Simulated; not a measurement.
# Charge state +1 of V_Ga in GaP (F-43m), part 2 of 2

Aim: the structure, spin and electronic states of V_Ga in GaP (F-43m) with charge +1. The model is a cell of 54 host atoms with 1 Ga taken out.

Plane-wave PAW DFT, r2SCAN and HSE06; relaxation and single points of a defect supercell at fixed charge in a uniform background.

So far: Starting point; Geometry, r2SCAN; Single point on the relaxed structure.

## 3. Single point on the relaxed structure (continued)

Level of this step: plane-wave PAW DFT, r2SCAN; single point of a supercell at fixed charge in a uniform background; PAW set soft_1.

States next to the filling edge at the first k-point, on the run's own zero (eigenstates.tsv). The participation number counts the atoms that a state is spread over, of 53; bands count from 0.

| spin | band | energy (eV) | occupation | participation | largest share on | share |
| --- | --- | --- | --- | --- | --- | --- |
| both | 230 | 5.673 | 2.00 | 39.6 | P10 | 0.04 |
| both | 231 | 5.842 | 2.00 | 37.2 | P42 | 0.05 |
| both | 232 | 5.842 | 2.00 | 37.2 | P46 | 0.05 |
| both | 233 | 6.249 | 2.00 | 28.0 | P40 | 0.10 |
| both | 234 | 6.249 | 2.00 | 28.0 | P28 | 0.11 |
| both | 235 | 6.311 | 2.00 | 5.0 | P22 | 0.42 |
| both | 236 | 6.768 | 0.00 | 10.4 | P40 | 0.24 |
| both | 237 | 6.768 | 0.00 | 10.4 | P28 | 0.24 |
| both | 238 | 8.771 | 0.00 | 49.2 | Ga3 | 0.03 |
| both | 239 | 8.851 | 0.00 | 51.6 | P49 | 0.03 |
| both | 240 | 8.851 | 0.00 | 51.6 | Ga31 | 0.03 |

Under r2SCAN at the first k-point of a 2×2×2 shifted mesh, the highest filled state is spread over 5 of 53 atoms, and the lowest empty one, 0.46 eV above it, is spread over 10 of 53 atoms.

## 4. Single point, HSE06

Exact exchange opens the gap and lessens the self-interaction that spreads bound carriers; this run is a single point, since a relaxation would cost many times more. This run also reports how far each state near the gap is spread.

qp1.hybm/input.yaml

```yaml
crystal:
  checkpoint: "../qp1.relax.run"
  host: checkpoint
total_charge: 1
basis:
  ecutwfc: 420
  xc_grid: 2
hamiltonian:
  xc: hse06
  pseudopotentials: { kind: paw, paw: { folder: soft_1 } }
kpoints:
  mp_grid: { grid: [2, 2, 2], shift: [0.5, 0.5, 0.5] }
scf:
  occupations: { method: fermi_dirac, width: 0.01 }
  max_iter: 60
output:
  forces: true
  charged_corrections:
    epsilon: 10.68
    static_epsilon: 12.72
    defect_position: [0.666667, 0.333333, 0.666667]
  eigenvalues: true
  eigenstates: { localisation: true }
checkpoint:
  write: "../qp1.hybm.run"
  compress: false
  write_wavefunctions: false
  write_every: 100000
```

On the command line:

```console
> dft run input.yaml --threads 32 --pin off --max-ram 84787MiB --backend cuda --events-out ev --progress --plain --runs-dir out --max-vram 78GiB
```

Numbers of over 12 decimals in the logs are rounded to 6 here.

Output:

```text
[...]
Crystal: 53 atoms, lattice volume = 1093.658 Å³
Basis set: ecut = 420 eV, 21331 PW (Γ), exchange–correlation on 160×160×160 points (8 copies of the dense FFT grid, shifted against one another)
Bands: 289, of which v1, the nominal top of the filled ones, is band 236 counted from 1 (235 counted from 0)
Symmetry: 1 space group operations
[...]
k-points: 4 of 8 (time reversal used)
[...]
SCF iter   1: F=—  HF=-118790.279750 eV  |Δ(HF+E_count)|=         —  Δρ=4.68e-2  dr2=1.86e1  Hψ=3379
[...]
SCF iter   2: F=—  HF=-118787.606084 eV  |Δ(HF+E_count)|=    2.67e0  Δρ=2.28e-2  dr2=3.31e0  Hψ=3325
[...]
SCF iter   5: F=—  HF=-118787.479487 eV  |Δ(HF+E_count)|=   1.58e-2  Δρ=8.65e-4  dr2=9.03e-3  Hψ=6740
[...]
hybrid outer 2: dexx = +3.275e-5 eV, tail = 7.09e-7 eV, Δε = 3.58e-3 eV (about 1.06e-4 eV left of the loop's levels), ΔF = 5.14e-3 eV/Å (tail 9.14e-4)
hybrid SCF converged: 2 outer / 18 inner (+9 warm-up), last move |dexx| = 3.28e-5 eV, tail = 7.09e-7 eV
Stability not checked: this state was not tested for a lower state beside it, because the functional holds exact exchange (a hybrid, or Hartree-Fock), whose exchange loop this test does not read (fock_operator; see scf.lower_state_search)
Free energy (F): -118814.224860 eV
[...]
Internal energy: -118814.224859 eV  (E = F + TS)
E sigma→0 (E₀):  -118814.224860 eV
Entropy (-TS):   -0.000001 eV (-0.000 meV/atom)
Fermi energy:    6.363898 eV
[...]
--- Forces (eV/Å), atoms counted from 1 ---
  atom   1  Ga     0.00588824     0.01824916     0.00588590
  atom   2  P     -0.00280269     0.06029718    -0.00071148
  [... 2 atoms left out ...]
  atom   5  Ga    -0.02394309     0.02603547    -0.10385358
  [... 1 atom left out ...]
  [... 47 more lines of this table ...]
  max |Σ_I F_I| component: 1.88e-4 eV/Å
[...]
E_corr1          = +0.188986  (monopole, q²α_M/2εL)
[...]
--- Band table (eV) ---
[...]
```

Elapsed: 18 s, on 1 × NVIDIA GB200 with 32 threads of Arm Neoverse V2, shared host; peak memory 4.1 GiB; 97 s of CPU time.

Reading the cycles: dr2 is the Hartree energy of the density residual (eV), the measure of convergence; HF is the Harris–Foulkes estimate of the energy, which meets the free energy F at convergence.

Under HSE06 at a 2×2×2 shifted mesh the largest force component on this structure is 0.10 eV/Å, so it isn't at rest in these settings.

Under HSE06 at the first k-point of a 2×2×2 shifted mesh, the highest filled state is spread over 5 of 53 atoms, and the lowest empty one, 0.46 eV above it, is spread over 8 of 53 atoms.

From the caveats of place-levels on the HSE06 run of this state at a 2×2×2 shifted mesh, each cut to its opening words:

- charge +1: how wide its charge is, is not read beside other atoms or cores, and a band state would take no correction
- charge +1: its alignment with the host at atomic sites is doubtful: the mean over the far sites moves by -0.2745 eV from their farther parts to their nearer, more than [...]

## 5. Outcome

```yaml
charge: +1
total_moment: none, the run has no spin polarisation
energy_over_the_lowest_state_of_this_charge_uncorrected: 0.05 eV
energy_gained_in_the_first_finished_relaxation_of_this_state_as_set_up: 0.74 eV, from the randomly displaced start
largest_displacement_from_the_ideal_sites_r2scan: 0.04 Å
atoms_nearest_to_the_centre_r2scan: P 2.33, P 2.34, P 2.34, P 2.39, Ga 3.82, Ga 3.82, Ga 3.82, Ga 3.82, Ga 3.82, Ga 3.82, Ga 3.82, Ga 3.82, Ga 3.82, Ga 3.83 Å
highest_filled_state_at_the_first_k_point_r2scan_2x2x2_shifted_mesh: spread over 5 of 53 atoms
lowest_empty_state_at_the_first_k_point_r2scan_2x2x2_shifted_mesh: 0.46 eV above it, spread over 10 of 53 atoms
highest_filled_state_at_the_first_k_point_hse06_2x2x2_shifted_mesh: spread over 5 of 53 atoms
lowest_empty_state_at_the_first_k_point_hse06_2x2x2_shifted_mesh: 0.46 eV above it, spread over 8 of 53 atoms
```

What this shows: At charge +1 the cell relaxes by 0.74 eV from its start (a figure that depends in part on that start) in its first finished relaxation; after the last one (r2SCAN) atoms stand up to 0.04 Å from the ideal sites; at the first k-point (r2SCAN, 2×2×2 shifted mesh) the highest filled state is spread over 5 of 53 atoms and the lowest empty one lies 0.46 eV above it. place-levels (HSE06) holds charge +1 at 2 μB (lowest), 0 μB (0.02 eV over the lowest) and 4 μB (0.17 eV over the lowest), and puts (+1/0) at -0.15 eV above the valence top, with a gap of 2.29 eV. Another run of this charge, with another spin or start, lies 0.05 eV lower under HSE06 at a 2×2×2 shifted mesh, a margin that sampling or further relaxation can turn. The energy fell by 0.735 eV from the randomly displaced start; against the sites as typed, Ga11 ends farthest off, by 0.04 Å, once the mean shift is taken out. Under r2SCAN at a 2×2×2 shifted mesh, the place-levels run that reads this state adds a band-filling term of -0.04 eV, which it does where it finds carriers beyond a band edge of the host. Limits (r2SCAN results): r2SCAN makes the gap too small and tends to spread out bound carriers.

[Logs are printed without paths, hosts, clocks, repeated set-up lines and the standing remarks that a program may print on its own settings, such as how far it seeks lower states.]

[Hosts, paths, dates, database ids (printed as entryN), source tags and the programs' standing remarks are cut or masked in the printed files.]

[A defect's name tells the site on which it was built; relaxed atoms can leave that site.]

[For some hosts the program warned that the k-mesh of the response run may be too coarse for force constants and the static dielectric constant; such warnings are not shown here.]
